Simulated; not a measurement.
# Collinear magnetic orders of BaMn2As2

Does BaMn2As2 prefer parallel or opposed moments?

Program: an electronic-structure code. Level of theory: PBE; plane-wave spin-polarised DFT, collinear, PAW, self-consistent single point; PAW set soft_1. Results are calculated unless marked as measured.

**What experiment says.**

For BaMn2As2 (literature value, 10 K), “Large resistivity change and phase transition in LiMnAs” (2013, arxiv:1307.6404) quotes earlier work: moment (local moment per Mn) 3.88 μB [literature value quoted in the paper's theory part].

## Step 1: The starting structure

The structure is tetragonal, space group I4/mmm (No. 139). Conventional cell: a = 4.264 Å, b = 4.264 Å, c = 13.381 Å, α = 90.00°, β = 90.00°, γ = 90.00°. Ba has 8 As at 3.54 Å nearest. Nearest to Mn lie 4 As at 2.61 Å. Nearest to As lie 4 Mn at 2.61 Å and 4 Ba at 3.54 Å. Farther neighbours are not listed.

## Step 2: Order 1, typed as ferro ++

A self-consistent run from these starting moments shows which magnetic state they lead to.

All moments start parallel, the simplest order.

The input, input.yaml:

```yaml
crystal:
  lattice:
    - [-2.1318397545, 2.1318397545, 6.6904855244]
    - [2.1318397545, -2.1318397545, 6.6904855244]
    - [2.1318397545, 2.1318397545, -6.6904855244]
  atoms:
    - { symbol: Ba, position: [0.0, 0.0, 0.0] }
    - { symbol: Mn, position: [0.75, 0.25, 0.5], spin: 3.5 }
    - { symbol: Mn, position: [0.25, 0.75, 0.5], spin: 3.5 }
    - { symbol: As, position: [0.63807672, 0.63807672, 0.0] }
    - { symbol: As, position: [0.36192328, 0.36192328, 0.0] }
magnetization:
  spin_polarized: true
kpoints:
  mp_grid: { grid: [10, 10, 10] }
hamiltonian:
  xc: pbe
  pseudopotentials: { kind: paw, paw: { folder: soft_1 } }
scf:
  occupations: { method: fermi_dirac, width: 0.05 }
  lower_state_search: "off"
checkpoint:
  write: ground.run
  compress: false
  write_wavefunctions: false
  write_every: 100000
```

The run is started by

```bash
> dft run input.yaml --threads 4 --pin off --max-ram 8192MiB --backend cpu --events-out ev --progress --plain --runs-dir out
```

Numbers of over 12 decimals in the logs are rounded to 6 here.

The log of the run:

```text
basis.fft_grid_basis auto: the FFT boxes are laid along the combinations [[1, 0, 1], [0, 1, 1], [0, 0, 1]] of the cell's own vectors, 4.264, 4.264 and 7.338 Å long. The dense box has 30×30×50 points. Along the cell's own vectors, as sized, it would have 50×50×50, 2.78 times as many. Of the 16 symmetry operations that the crystal satisfies within crystal.symmetry.tolerance (time reversal apart; of a slab, those that k [...]
Engine: dft, x86_64-unknown-linux-gnu
Pseudopotentials: kind: paw
Pseudopotential: Ba, paw, valence charge 10, recommended cutoff 420 eV (normal), soft_1/Ba.paw
Pseudopotential: Mn, paw, valence charge 15, recommended cutoff 420 eV (normal), soft_1/Mn.paw
Pseudopotential: As, paw, valence charge 15, recommended cutoff 420 eV (normal), soft_1/As.paw
Functional definition: PBE
  parameter kappa = 0.804
  parameter beta = 0.066725
  exchange = pbe_x(kappa = kappa, mu = beta*pi^2/3)
  correlation = pbe_c(beta = beta)
Crystal: 5 atoms, lattice volume = 121.626 Å³
Basis set: ecut = 420 eV, 2383 PW (Γ), FFT grids on a1+a3, a2+a3, a3
Bands: 47, of which v1, the nominal top of the filled ones, is band 35 counted from 1 (34 counted from 0)
Symmetry: 16 space group operations
Space group: I4/mmm (ITA 139), of the structure as read, at distance tolerance 5.0e-5 Å
Magnetic group: BNS 139.531 (UNI 1191), of the structure as read, at distance tolerance 5.0e-5 Å
k-points: 102 of 1000
Non-local potential: Ba, projectors of the file, l = 0: 3, l = 1: 2, l = 2: 2, l = 3: 2
Non-local potential: Mn, projectors of the file, l = 0: 3, l = 1: 2, l = 2: 3, l = 3: 1
Non-local potential: As, projectors of the file, l = 0: 2, l = 1: 2, l = 2: 3, l = 3: 1
PAW form: soft (Blöchl's): semilocal exchange-correlation on the pseudo side does not see the compensation charge
PAW one-centre angular grid: Ba, 194 points (default); XC on 64 Gauss nodes
PAW one-centre angular grid: Mn, 590 points (default); XC on 64 Gauss nodes
PAW one-centre angular grid: As, 590 points (default); XC on 64 Gauss nodes
Initial density: superposition of atomic densities (chi_scale 0.1, normalization cell, long waves kept (reshape's long-wave potential 0.03 eV rms))
Starting moments: Σ|m| = 7 μB on 2 of 5 sites
Initial wavefunctions: pseudopotential atomic-orbital guess
Functional: x = pbe(κ = 0.804, μ = 0.219515), c = pbe(β = 0.066725)
SCF iter   1: F=—  HF=-23463.945793 eV  |F-HF|=—  |Δ(HF+E_count)|=         —  Δρ=5.07e-2 (↑4.77e-2 ↓5.07e-2)  dr2=1.46e1  dr2_m=5.21e-2  M=6.141 μB ∫|m|=6.722 μB  β_m=0.30  ethr=3.10e-3  ⟨swp⟩=10.9  Hψ=45346  notcnv=0  defer=40
preconditioner: auto → Kerker (q_TF=auto, 2.488 Å⁻¹)  [metal: Δε(μ)=0.001 eV  Ē_g=8.108 eV  σ=0.050 eV  W_gap=0.00  n_scr=32 (ndim 8)  ℏωp=19.0 eV  f_vac=0.000  D(μ)=5.65/eV (n_scr^D=50)]
spin=Collinear: Kerker preconditioning applied to the charge; magnetization (m = ρ↑ − ρ↓) channel mixes plain (no charge-response kernel on spin).
SCF iter   2: F=—  HF=-23462.593489 eV  |F-HF|=—  |Δ(HF+E_count)|=    1.35e0  Δρ=2.22e-2 (↑1.38e-2 ↓2.22e-2)  dr2=2.14e0  dr2_m=9.93e-2  M=7.149 μB ∫|m|=7.576 μB  β_m=0.30  ethr=3.10e-3  ⟨swp⟩=3.0  Hψ=21604  notcnv=0  defer=469
Mixer restart at iter 2: flushing history
spin-set hold released at iteration 2 (the charge has settled, or the pull on large starting moments outlasts its swing): the magnetisation degrees of freedom join the quasi-Newton model from the next iteration; the mixer history was flushed
SCF iter   3: F=—  HF=-23462.290745 eV  |F-HF|=—  |Δ(HF+E_count)|=   3.03e-1  Δρ=1.63e-2 (↑1.63e-2 ↓1.17e-2)  dr2=9.35e-1  dr2_m=9.76e-2  M=7.172 μB ∫|m|=7.611 μB  β_m=0.42  ethr=3.05e-3  ⟨swp⟩=2.5  Hψ=14064  notcnv=0  defer=532
SCF iter   4: F=—  HF=-23462.137777 eV  |F-HF|=—  |Δ(HF+E_count)|=   1.53e-1  Δρ=1.22e-2 (↑9.37e-3 ↓1.22e-2)  dr2=4.39e-1  dr2_m=8.25e-2  M=7.420 μB ∫|m|=7.843 μB  β_m=0.46  ethr=1.34e-3  ⟨swp⟩=2.7  Hψ=11820  notcnv=0  defer=529
SCF iter   5: F=—  HF=-23462.072584 eV  |F-HF|=—  |Δ(HF+E_count)|=   6.52e-2  Δρ=7.66e-3 (↑3.56e-3 ↓7.66e-3)  dr2=1.50e-1  dr2_m=2.62e-2  M=7.697 μB ∫|m|=8.106 μB  β_m=0.78  ethr=6.26e-4  ⟨swp⟩=3.5  Hψ=16378  notcnv=0  defer=511
SCF iter   6: F=—  HF=-23462.065953 eV  |F-HF|=—  |Δ(HF+E_count)|=   6.63e-3  Δρ=1.32e-3 (↑9.81e-4 ↓1.32e-3)  dr2=1.69e-2  dr2_m=6.84e-5  M=7.851 μB ∫|m|=8.254 μB  β_m=0.67  ethr=2.14e-4  ⟨swp⟩=3.4  Hψ=15471  notcnv=0  defer=509
SCF iter   7: F=—  HF=-23462.061617 eV  |F-HF|=—  |Δ(HF+E_count)|=   4.34e-3  Δρ=6.38e-4 (↑4.71e-4 ↓6.38e-4)  dr2=2.66e-3  dr2_m=1.39e-4  M=7.824 μB ∫|m|=8.234 μB  β_m=0.84  ethr=2.42e-5  ⟨swp⟩=2.1  Hψ=15926  notcnv=0  defer=505
SCF iter   8: F=—  HF=-23462.061581 eV  |F-HF|=—  |Δ(HF+E_count)|=   3.55e-5  Δρ=3.89e-4 (↑3.89e-4 ↓1.94e-4)  dr2=3.68e-4  dr2_m=5.99e-5  M=7.808 μB ∫|m|=8.220 μB  β_m=0.92  ethr=3.81e-6  ⟨swp⟩=2.0  Hψ=12233  notcnv=0  defer=505
SCF iter   9: F=—  HF=-23462.061652 eV  |F-HF|=—  |Δ(HF+E_count)|=   7.06e-5  Δρ=2.57e-4 (↑2.57e-4 ↓1.90e-4)  dr2=2.68e-4  dr2_m=1.73e-6  M=7.799 μB ∫|m|=8.210 μB  β_m=0.96  ethr=5.25e-7  ⟨swp⟩=2.1  Hψ=12821  notcnv=0  defer=505
SCF iter  10: F=—  HF=-23462.061628 eV  |F-HF|=—  |Δ(HF+E_count)|=   2.40e-5  Δρ=2.78e-5 (↑1.73e-5 ↓2.78e-5)  dr2=2.35e-6  dr2_m=1.72e-7  M=7.795 μB ∫|m|=8.207 μB  β_m=0.98  ethr=3.83e-7  ⟨swp⟩=1.9  Hψ=10218  notcnv=0  defer=505
SCF iter  11: F=—  HF=-23462.061625 eV  |F-HF|=—  |Δ(HF+E_count)|=   3.28e-6  Δρ=1.77e-5 (↑7.10e-6 ↓1.77e-5)  dr2=1.08e-6  dr2_m=4.65e-8  M=7.794 μB ∫|m|=8.206 μB  β_m=0.99  ethr=3.36e-9  ⟨swp⟩=2.0  Hψ=12764  notcnv=0  defer=504
iter 12 met the thresholds in force, and the SCF goes on: an eigenvalue changes by 0.77 meV, over its tolerance of 0.50 meV (output.eigenvalues, Limitations)
SCF iter  12: F=-23462.061625 eV  HF=-23462.061625 eV  |F-HF|=2.45e-8  |Δ(HF+E_count)|=   4.37e-8  Δρ=3.44e-6 (↑3.44e-6 ↓1.40e-6)  dr2=3.38e-8  dr2_m=2.99e-9  M=7.794 μB ∫|m|=8.206 μB  β_m=0.99  ethr=1.43e-10  ⟨swp⟩=2.0  Hψ=24369  notcnv=0
SCF iter  13: F=-23462.061625 eV  HF=-23462.061625 eV  |F-HF|=2.01e-9  |Δ(HF+E_count)|=   1.24e-9  Δρ=8.03e-7 (↑8.03e-7 ↓6.21e-7)  dr2=3.26e-9  dr2_m=3.97e-11  M=7.794 μB ∫|m|=8.206 μB  ethr=4.84e-11  ⟨swp⟩=1.1  Hψ=25942  notcnv=0
SCF 1 converged in 13 iterations: F = -23462.061625 eV  dr2 = 3.26e-9
  greatest PAW one-centre occupation: 1.000 electrons in one spin orbital (limit 2), on the Mn atom at site 2 (counted from 0), in its partial waves of l = 0
SCF converged after 13 iterations
an eigenvalue changed by more than its tolerance at an iteration that met the thresholds in force, so the SCF went on 1 time: the last check found none over its tolerance
Magnetization: 7.7939 μB (38.8970 up, 31.1030 down)
Absolute magnetization: 8.2080 μB (∫|ρ↑−ρ↓|, with the PAW one-centre terms)
Spin contamination: 0.2457 ħ² per cell (⟨S²⟩ above its minimum at these occupations)
Per-site moments (μB) at R_I (Å): [(0.051911, 1.458589), (3.615725, 1.074693), (3.615725, 1.074693), (-0.065841, 1.074693), (-0.065841, 1.074693)]
Free energy (F): -23462.061625 eV
Harris-Foulkes:  -23462.061625 eV  (|F-HF|=2.01e-9)
Internal energy: -23462.023847 eV  (E = F + TS)
E sigma→0 (E₀):  -23462.042736 eV
Entropy (-TS):   -0.037778 eV (-7.556 meV/atom)
Fermi energy:    10.085763 eV
--- Per-component energies (eV) ---
  E_band       = -1124.693092
  E_kinetic    = 980.768550
  E_local      = -11069.442238  (includes V_loc(G=0)·N_el)
  E_nonlocal   = 236.007984
  E_hartree    = 5127.347399
  E_xc         = -552.578656
  E_vxc        = -548.426881  (∫ρ·V_xc dr)
  E_paw        = -11884.850879  (= ΣΔE_a)
  E_vpaw       = -978.294762  (= ΣTr[D̂ρ^β])
  E_aug_tail   = 0.000198  (compensation charges beyond the density's cutoff)
  E_ewald      = -6299.276205
  E_smearing   = -0.037778  (= −TS)
  E_closure    = 0.000000  (closes the sum)
  Σ components = -23462.061625   (vs F -23462.061625, Δ=0.00e0)
```

The job ended after 14 s (4 threads of Intel Xeon 6975P-C (Granite Rapids), shared host; peak memory 1 GiB).

Site moment by atom:

| atom | site moment (μB) |
| --- | --- |
| Ba1 | 0.05 |
| Mn2 | 3.62 |
| Mn3 | 3.62 |
| As4 | -0.07 |
| As5 | -0.07 |

The run ends ferromagnetic, with moments up to 3.62 μB.

## Step 3: Run 2 (antiferro +−)

Now an order with opposed moments, at the same cutoff and smearing.

input.yaml, as its differences from that of step 2:

```diff
@@ -8,3 +8,3 @@
     - { symbol: Mn, position: [0.75, 0.25, 0.5], spin: 3.5 }
-    - { symbol: Mn, position: [0.25, 0.75, 0.5], spin: 3.5 }
+    - { symbol: Mn, position: [0.25, 0.75, 0.5], spin: -3.5 }
     - { symbol: As, position: [0.63807672, 0.63807672, 0.0] }
@@ -26 +26,6 @@
   write_every: 100000
+output:
+  write_density: true
+  write_potential: true
+  elf: true
+  volumetric_format: npy
```

The log of the run:

```text
[...]
Crystal: 5 atoms, lattice volume = 121.626 Å³
Basis set: ecut = 420 eV, 2383 PW (Γ), FFT grids on a1−a2, a2, a1+a3
Bands: 47, of which v1, the nominal top of the filled ones, is band 35 counted from 1 (34 counted from 0)
Symmetry: 8 space group operations
[...]
k-points: 102 of 1000 (time reversal used)
[...]
Starting moments: Σ|m| = 7 μB on 2 of 5 sites
Starting magnetic order: antiferromagnet; an inversion exchanges its spin sublattices: spin-degenerate at every k-point
[...]
SCF iter   1: F=—  HF=-23464.290677 eV  |F-HF|=—  |Δ(HF+E_count)|=         —  Δρ=4.51e-2 (↑4.51e-2 ↓4.51e-2)  dr2=1.20e1  dr2_m=3.24e-2  M=-0.000 μB ∫|m|=6.985 μB  β_m=0.30  ethr=3.10e-3  ⟨swp⟩=9.3  Hψ=44696  notcnv=0  defer=107
[...]
SCF iter  14: F=-23462.832872 eV  HF=-23462.832872 eV  |F-HF|=6.11e-8  |Δ(HF+E_count)|=   4.03e-9  Δρ=3.39e-6 (↑3.39e-6 ↓3.23e-6)  dr2=7.91e-8  dr2_m=5.76e-10  M=0.000 μB ∫|m|=8.291 μB  ethr=1.43e-10  ⟨swp⟩=10.4  Hψ=35073  notcnv=0
SCF 1 converged in 14 iterations: F = -23462.832872 eV  dr2 = 7.91e-8
[...]
SCF converged after 14 iterations
Magnetization: 0.0000 μB (35.0000 up, 35.0000 down)
Absolute magnetization: 8.2948 μB (∫|ρ↑−ρ↓|, with the PAW one-centre terms)
[...]
Per-site moments (μB) at R_I (Å): [(-2.091324255085687e-7, 1.458589), (3.700812, 1.074693), (-3.700811, 1.074693), (-1.0203625654331551e-6, 1.074693), (-1.0203625658777847e-6, 1.074693)]
Free energy (F): -23462.832872 eV
[...]
Internal energy: -23462.832091 eV  (E = F + TS)
E sigma→0 (E₀):  -23462.832481 eV
Entropy (-TS):   -0.000781 eV (-0.156 meV/atom)
Fermi energy:    10.146520 eV
[...]
--- Band table (eV; the first three rows and the last of 204) ---
  k-point 0 ↑: bands = [... 31 lower, 7.9386, 9.7585, 9.7585, 10.0122, 10.6211, 10.6750, 11.3807, 11.6060, ... 8 higher]
  k-point 1 ↑: bands = [... 31 lower, 7.9477, 9.3818, 9.3889, 9.9854, 10.7513, 10.8717, 11.3724, 11.7851, ... 8 higher]
  k-point 2 ↑: bands = [... 31 lower, 7.8818, 8.8504, 8.9474, 9.8857, 10.6989, 11.0619, 11.3894, 11.6006, ... 8 higher]
  k-point 101 ↓: bands = [... 31 lower, 8.1467, 8.7441, 9.7953, 9.7953, 10.3681, 10.4042, 11.3846, 11.7075, ... 8 higher]
```

The job ended after 21 s (4 threads; peak memory 1.1 GiB).

Site moment by atom:

| atom | site moment (μB) |
| --- | --- |
| Ba1 | 0.00 |
| Mn2 | 3.70 |
| Mn3 | -3.70 |
| As4 | 0.00 |
| As5 | 0.00 |

The run ends antiferromagnetic, with moments up to 3.70 μB, 154 meV an atom below the first run in free energy.

Spin density in the ac plane of the conventional cell at fractional y = 0.000, with atoms of Ba and Mn and As within 0.2 Å of it.

Values in e/Å³, 24 rows by 14 columns, each cell a mean:
```
 0.0  0.0  0.0  0.0  0.0  0.0  0.0  0.0  0.0  0.0  0.0  0.0  0.0  0.0
 0.0  0.0  0.0  0.0  0.0  0.0  0.0  0.0  0.0  0.0  0.0  0.0  0.0  0.0
 0.0  0.0  0.0  0.0  0.0  0.0  0.0  0.0  0.0  0.0  0.0  0.0  0.0  0.0
 0.0  0.0  0.0  0.0  0.0  0.0  0.1  0.1  0.0  0.0  0.0  0.0  0.0  0.0
 0.0  0.0  0.0  0.0  0.1  0.3  0.5  0.7  0.4  0.2  0.1  0.0  0.0  0.0
 0.0  0.0  0.0  0.1  0.3  1.2  3.9  5.4  2.5  0.6  0.2  0.0  0.0  0.0
 0.0  0.0  0.0  0.0  0.2  0.9  2.7  3.5  1.7  0.4  0.1  0.0  0.0  0.0
 0.0  0.0  0.0  0.0  0.0  0.1  0.2  0.3  0.2  0.1  0.0  0.0  0.0  0.0
 0.0  0.0  0.0  0.0  0.0  0.0  0.0  0.0  0.0  0.0  0.0  0.0  0.0  0.0
 0.0  0.0  0.0  0.0  0.0  0.0  0.0  0.0  0.0  0.0  0.0  0.0  0.0  0.0
 0.0  0.0  0.0  0.0  0.0  0.0  0.0  0.0  0.0  0.0  0.0  0.0  0.0  0.0
 0.0  0.0  0.0  0.0  0.0  0.0  0.0  0.0  0.0  0.0  0.0  0.0  0.0  0.0
 0.0  0.0  0.0  0.0  0.0  0.0  0.0  0.0  0.0  0.0  0.0  0.0  0.0  0.0
 0.0  0.0  0.0  0.0  0.0  0.0  0.0  0.0  0.0  0.0  0.0  0.0  0.0  0.0
 0.0  0.0  0.0  0.0  0.0  0.0  0.0  0.0  0.0  0.0  0.0  0.0  0.0  0.0
 0.0  0.0  0.0  0.0  0.0  0.0  0.0 -0.1  0.0  0.0  0.0  0.0  0.0  0.0
 0.0  0.0  0.0  0.0 -0.1 -0.2 -0.5 -0.7 -0.4 -0.1  0.0  0.0  0.0  0.0
 0.0  0.0  0.0 -0.1 -0.3 -1.2 -4.0 -5.4 -2.5 -0.6 -0.1  0.0  0.0  0.0
 0.0  0.0  0.0 -0.1 -0.2 -0.9 -2.6 -3.5 -1.7 -0.5 -0.1  0.0  0.0  0.0
 0.0  0.0  0.0  0.0 -0.1 -0.1 -0.3 -0.3 -0.2 -0.1 -0.1  0.0  0.0  0.0
 0.0  0.0  0.0  0.0  0.0  0.0  0.0  0.0  0.0  0.0  0.0  0.0  0.0  0.0
 0.0  0.0  0.0  0.0  0.0  0.0  0.0  0.0  0.0  0.0  0.0  0.0  0.0  0.0
 0.0  0.0  0.0  0.0  0.0  0.0  0.0  0.0  0.0  0.0  0.0  0.0  0.0  0.0
 0.0  0.0  0.0  0.0  0.0  0.0  0.0  0.0  0.0  0.0  0.0  0.0  0.0  0.0
```
Columns run along a (4.3 Å), rows up along c (13.4 Å), edges of the conventional cell, whose origin can differ from the input's. Atoms in or near the plane, at fractional coordinates: Ba at (0.00, 0.00), Mn at (0.50, 0.75), Mn at (0.50, 0.25), As at (0.00, 0.64), As at (0.00, 0.36).

Valence density in the ac plane of the conventional cell at fractional y = 0.000, with atoms of Ba and Mn and As within 0.2 Å of it. It is the smooth field of the valence electrons, not physical close to the nuclei.

Values in e/Å³, 24 rows by 14 columns, each cell a mean:
```
 1  1  1  1  0  0  0  0  0  0  0  1  1  1
 1  1  1  0  0  0  0  0  0  0  0  0  1  1
 0  0  0  0  0  0  0  0  0  0  0  0  0  0
 0  0  0  0  0  0  0  0  0  0  0  0  0  0
 0  0  0  0  0  1  2  2  1  0  0  0  0  0
 0  0  0  0  1  5 15 21 10  2  0  0  0  0
 0  0  0  0  1  3 10 14  7  2  0  0  0  0
 5  2  1  0  0  0  1  1  1  0  0  1  1  4
34 12  2  1  0  0  0  0  0  0  0  1  4 23
 6  3  1  0  0  0  0  0  0  0  0  0  1  5
 0  0  0  0  0  0  0  0  0  0  0  0  0  0
 0  0  0  0  0  0  0  0  0  0  0  0  0  0
 0  0  0  0  0  0  0  0  0  0  0  0  0  0
 1  0  0  0  0  0  0  0  0  0  0  0  0  1
16  6  1  0  0  0  0  0  0  0  0  1  2 11
28 10  2  1  0  0  0  0  0  0  0  1  4 19
 2  1  1  0  0  1  2  2  1  0  0  0  1  1
 0  0  0  0  1  5 15 21 10  2  0  0  0  0
 0  0  0  0  1  3 10 14  7  2  0  0  0  0
 0  0  0  0  0  0  1  1  0  0  0  0  0  0
 0  0  0  0  0  0  0  0  0  0  0  0  0  0
 0  0  0  0  0  0  0  0  0  0  0  0  0  0
 1  1  1  0  0  0  0  0  0  0  0  1  1  1
 1  1  1  1  0  0  0  0  0  0  0  1  1  1
```
Columns run along a (4.3 Å), rows up along c (13.4 Å), edges of the conventional cell, whose origin can differ from the input's. Atoms in or near the plane, at fractional coordinates: Ba at (0.00, 0.00), Mn at (0.50, 0.75), Mn at (0.50, 0.25), As at (0.00, 0.64), As at (0.00, 0.36).

ELF in the ac plane of the conventional cell at fractional y = 0.000, with atoms of Ba and Mn and As within 0.2 Å of it. It is the smooth field of the valence electrons, not physical close to the nuclei.

Ten even steps from '_' (0.02) to '@' (0.85), each cell a mean:
```
--**@@@@++________::##@@%%==
@@@@##==..__________::**%%@@
--::..____..........____..::
______..................____
..........::------::........
----::..::++##%%**--..::----
****++--::==**##++--::==****
==++##**==::::::::--++##**==
__::**####==::..--++####==..
==**##%%##==::..::++##%%##++
%%%%##**==::____..--++####%%
----::::..__________..::----
++====--..________..::--==++
##%%%%##++::..__..==**%%%%%%
::==##%%##==::..--**%%##**--
..--**##**--::..::++####==..
++**##++--::------::==****++
**++==::::++##%%**--::--++**
--::::..::==**##++--..::::--
............::::::..........
________..............______
++==::..____......____..--++
%%@@@@**::________..==##@@@@
..==@@@@++..______::##@@##..
```
Columns run along a (4.3 Å), rows up along c (13.4 Å), edges of the conventional cell, whose origin can differ from the input's. Atoms in or near the plane, at fractional coordinates: Ba at (0.00, 0.00), Mn at (0.50, 0.75), Mn at (0.50, 0.25), As at (0.00, 0.64), As at (0.00, 0.36).

(Part 1 of 2 ends here.)

[Logs and program files are shortened in this print: banners, set-up blocks, solver, clock and traceback lines can be left out without a mark of their own.]

[Logs are printed without paths, hosts, clocks, repeated set-up lines and the standing remarks that a program may print on its own settings, such as how far it seeks lower states.]

[Hosts, paths, dates, database ids (printed as entryN), source tags and the programs' standing remarks are cut or masked in the printed files.]

[Where a cell is said to come from a database of computed structures, the database is the Materials Project.]
